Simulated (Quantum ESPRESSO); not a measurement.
# λ and ρ(T) of MoP (P-6m2) from pw.x, ph.x and EPW, part 2 of 2

How strongly do phonons scatter the electrons of MoP (P-6m2), and how dense must the meshes be?

Quantum ESPRESSO 7.5; DFT LDA, scalar-relativistic, plane waves, PseudoDojo 0.4.1 norm-conserving pseudopotentials.

So far, coupling constant λ: step 8 (coupling and Tc: fine k 16×16×14, q 8×8×7, width 0.15 eV, window 0.61 eV) 0.298; step 11 (coupling and Tc: fine k 26×26×22, q 13×13×11, width 0.1 eV, window 0.41 eV) 0.270. Also resistivity at 300 K (μΩ cm): step 9 (resistivity: fine k 20×20×16, q 10×10×8, adaptive width …) 12.2; step 10 (fine q mesh 16×16×14, fine mesh 16×16×14, window 0.05 eV) 10.1.

### Step 12. Coupling and Tc: fine k 26×26×22, q 13×13×11, width 0.05 eV, window 0.3 eV (continued)

The a2F has structure finer than the step of the table below, so its rows give means over 2 meV, whole bins alone (the curve runs from 0.126 to 62.8 meV). Peaks (meV: height): 22.9: 0.240, 28.9: 0.223, 48.7: 0.233, 52.2: 0.317.

A2F against phonon energy; means over each step:

phonon energy (meV), a2F and a bar:
```
        2      0.000 
        4      0.001 
        6      0.001 
        8      0.002 
       10      0.003 
       12      0.017 ##
       14      0.020 ##
       16      0.039 #####
       18      0.066 ########
       20      0.074 #########
       22      0.173 #####################
       24      0.202 ########################
       26      0.153 ##################
       28      0.134 ################
       30      0.136 ################
       32      0.060 #######
       34      0.012 #
       36      0.005 #
       38      0.001 
       40      0.002 
       42      0.016 ##
       44      0.056 #######
       46      0.144 #################
       48      0.208 #########################
       50      0.158 ###################
       52      0.252 ##############################
       54      0.228 ###########################
       56      0.076 #########
       58      0.004 
       60      0.000
```

λ = 0.278 and ħω_log = 29.4 meV, against 0.270 and 29.4 with fine k 26×26×22, q 13×13×11, width 0.1 eV (+3 % in λ). The eigenvalue stays under 1 down to 0.5 K.

### Step 13. Coupling and Tc: fine k 32×32×28, q 16×16×14, width 0.1 eV, window 0.41 eV

Contents of a2f-4.in:

```
--
&inputepw
   prefix = 'x'
   outdir = './tmp'
   dvscf_dir = './save'
   elph = .true.
   etf_mem = 1
   nbndsub = 10
   bands_skipped = 'exclude_bands = 1-4'
   use_ws = .true.
   vme = 'wannier'
   asr_typ = 'crystal'
   nk1 = 8
   nk2 = 8
   nk3 = 6
   nq1 = 4
   nq2 = 4
   nq3 = 3
   amass(1) = 95.95
   amass(2) = 30.9738
   epwwrite = .false.
   epwread = .true.
   wannierize = .false.
   nkf1 = 32
   nkf2 = 32
   nkf3 = 28
   nqf1 = 16
   nqf2 = 16
   nqf3 = 14
   mp_mesh_k = .true.
   ephwrite = .true.
   eliashberg = .true.
   liso = .true.
   limag = .true.
   tc_linear = .true.
   tc_linear_solver = 'lapack'
   fsthick = 0.41
   degaussw = 0.1
   degaussq = 0.5
   nqstep = 500
   muc = 0.13
   wscut = 0.3
   nsiter = 500
   nstemp = 7
   temps = 0.5 1.0 2.0 4.0 8.0 16.0 32.0
/
```

Command:

```console
> OMP_NUM_THREADS=1 mpirun -n 8 epw.x -nk 8 -in a2f-4.in > a2f-4.out
```

Wall time 10 min (8 MPI ranks of Arm Neoverse V2, shared host); 80 min of CPU time.

This step gave:

- coupling constant λ: 0.2640
- log mean phonon energy ħω_log: 29.70 meV
- density of states at the Fermi level: 0.3598 states/eV a spin and cell

A2F against phonon energy; read off at these points:

phonon energy (meV), a2F and a bar:
```
      0.1      0.000 
      1.6      0.000 
      3.7      0.001 
      5.2      0.001 
      6.7      0.002 
      8.7      0.004 
     10.2      0.005 #
     11.8      0.006 #
     13.8      0.018 ##
     15.3      0.024 ##
     17.3      0.043 ####
     18.8      0.073 ########
     20.4      0.079 ########
     22.4      0.197 #####################
     22.9      0.288 ##############################
     23.9      0.172 ##################
     25.4      0.153 ################
     27.4      0.103 ###########
     29.0      0.240 #########################
     30.5      0.052 #####
     32.0      0.081 ########
     32.5      0.078 ########
     34.0      0.009 #
     35.5      0.007 #
     37.6      0.000 
     39.1      0.002 
     40.6      0.005 
     42.6      0.032 ###
     44.1      0.057 ######
     45.6      0.143 ###############
     47.7      0.208 ######################
     48.7      0.223 #######################
     49.2      0.198 #####################
     51.2      0.148 ###############
     52.2      0.287 ##############################
     52.7      0.274 #############################
     54.2      0.201 #####################
     56.3      0.035 ####
     57.8      0.002 
     59.3      0.000 
     61.3      0.000 
     62.8      0.000
```

Tc lies where the eigenvalue is 1; mu* = 0.13. Eigenvalue against temperature:

```tsv
T (K)	largest eigenvalue of the linearised gap equation
0.5	0.6392
1	0.5473
2	0.4558
4	0.3653
8	0.2751
16	0.188
32	0.1031
```

λ = 0.264 and ħω_log = 29.7 meV, against 0.278 and 29.4 with fine k 26×26×22, q 13×13×11, width 0.05 eV (-5 % in λ). The eigenvalue stays under 1 down to 0.5 K.

### Step 14. Outcome

```json
{
 "Wannier functions, band error": "10 functions; 8 meV r.m.s.",
 "coupling constant λ, fine k 32×32×28, q 16×16×14, width 0.1 eV, window 0.41 eV": "0.264",
 "ħω_log": "29.7 meV",
 "Tc at μ* = 0.13, Allen–Dynes": "0.0025 K",
 "resistivity at 300 K, 20×20×16": "12.2 μΩ cm, unsound"
}
```

In words: Step 11: The most distinct maxima of the a2F lie at 22.9, 28.9, 32.0, 48.7 and 52.2 meV, the highest at 52.2 meV. Step 13: Twice the integral of α²F/ω over this curve gives λ = 0.27, half of it from below 27.9 meV. Step 13: Distinct peaks of the a2F stand at 22.9, 29.0, 48.7 and 52.2 meV; the one at 22.9 meV is strongest. On the finest meshes run, MoP (P-6m2) has λ = 0.26 and an unconverged phonon-limited resistivity of 12.2 μΩ cm at 300 K. The resistivity rests on one fine mesh, a coarse one, and its convergence is untested: it is no result for this metal. On the finest mesh the adaptive width still reaches 0.56 eV against a window of 0.32 eV; the window, which cuts off final states, was not widened. N(E_F) runs from 0.34 to 0.42 states/eV a spin over these sums; λ is quoted for fine k 32×32×28, q 16×16×14, width 0.1 eV, and it is not converged. The relaxed volume lies -3.1 % from the database entry, which shifts the phonons and with them λ and ρ. Over the sums on sound settings, λ spans 0.264 to 0.298, and the Allen–Dynes Tc 0.0025 to 0.025 K. Between 150 and 500 K the resistivity rises by a factor of 2.45, against 3.33 for a straight line through the origin; phonon scattering should fall faster than that line on cooling, so the temperature dependence is not converged. At 300 K the components are 13.1, 13.1 and 10.3 μΩ cm (xx, yy, zz); the mean is quoted. The Sommerfeld coefficient follows from γ = (π²/3) k_B² N(E_F)(1 + λ), with twice the density of states a spin that EPW reads on the fine mesh at this width. The q mesh of ph.x (4×4×3), the k mesh and smearing of the ground state (8×8×9) and EPW's coarse k mesh (8×8×6) were not varied. Only scattering by harmonic phonons counts; impurities, grain boundaries and thermal expansion are left out, and μ* is typed.

Calculation against experiment:

```
                                                quantity  measured  k 16×16×14, 0.15 eV  k 26×26×22, 0.1 eV  k 26×26×22, 0.05 eV  k 32×32×28, 0.1 eV
Sommerfeld coefficient γ (per mole of MoP) (mJ/(mol K²))      2.37        2.58 (+9.0 %)      2.01 (-15.2 %)        2.39 (+0.7 %)       2.14 (-9.5 %)
```

Measured values from pmc:6554310 (2019).

**Verdict.** For the Sommerfeld coefficient γ, of the levels listed nearest comes k 26×26×22, 0.05 eV (+0.7 %, good agreement) and farthest k 26×26×22, 0.1 eV (-15.2 %, fair agreement). Limits of convergence are named above.

[The logs of pw.x and epw.x are selected lines.]

[Logs are printed without paths, hosts, clocks, repeated set-up lines and the standing remarks that a program may print on its own settings, such as how far it seeks lower states.]

[Hosts, paths, dates, database ids (printed as entryN), source tags and the programs' standing remarks are cut or masked in the printed files.]
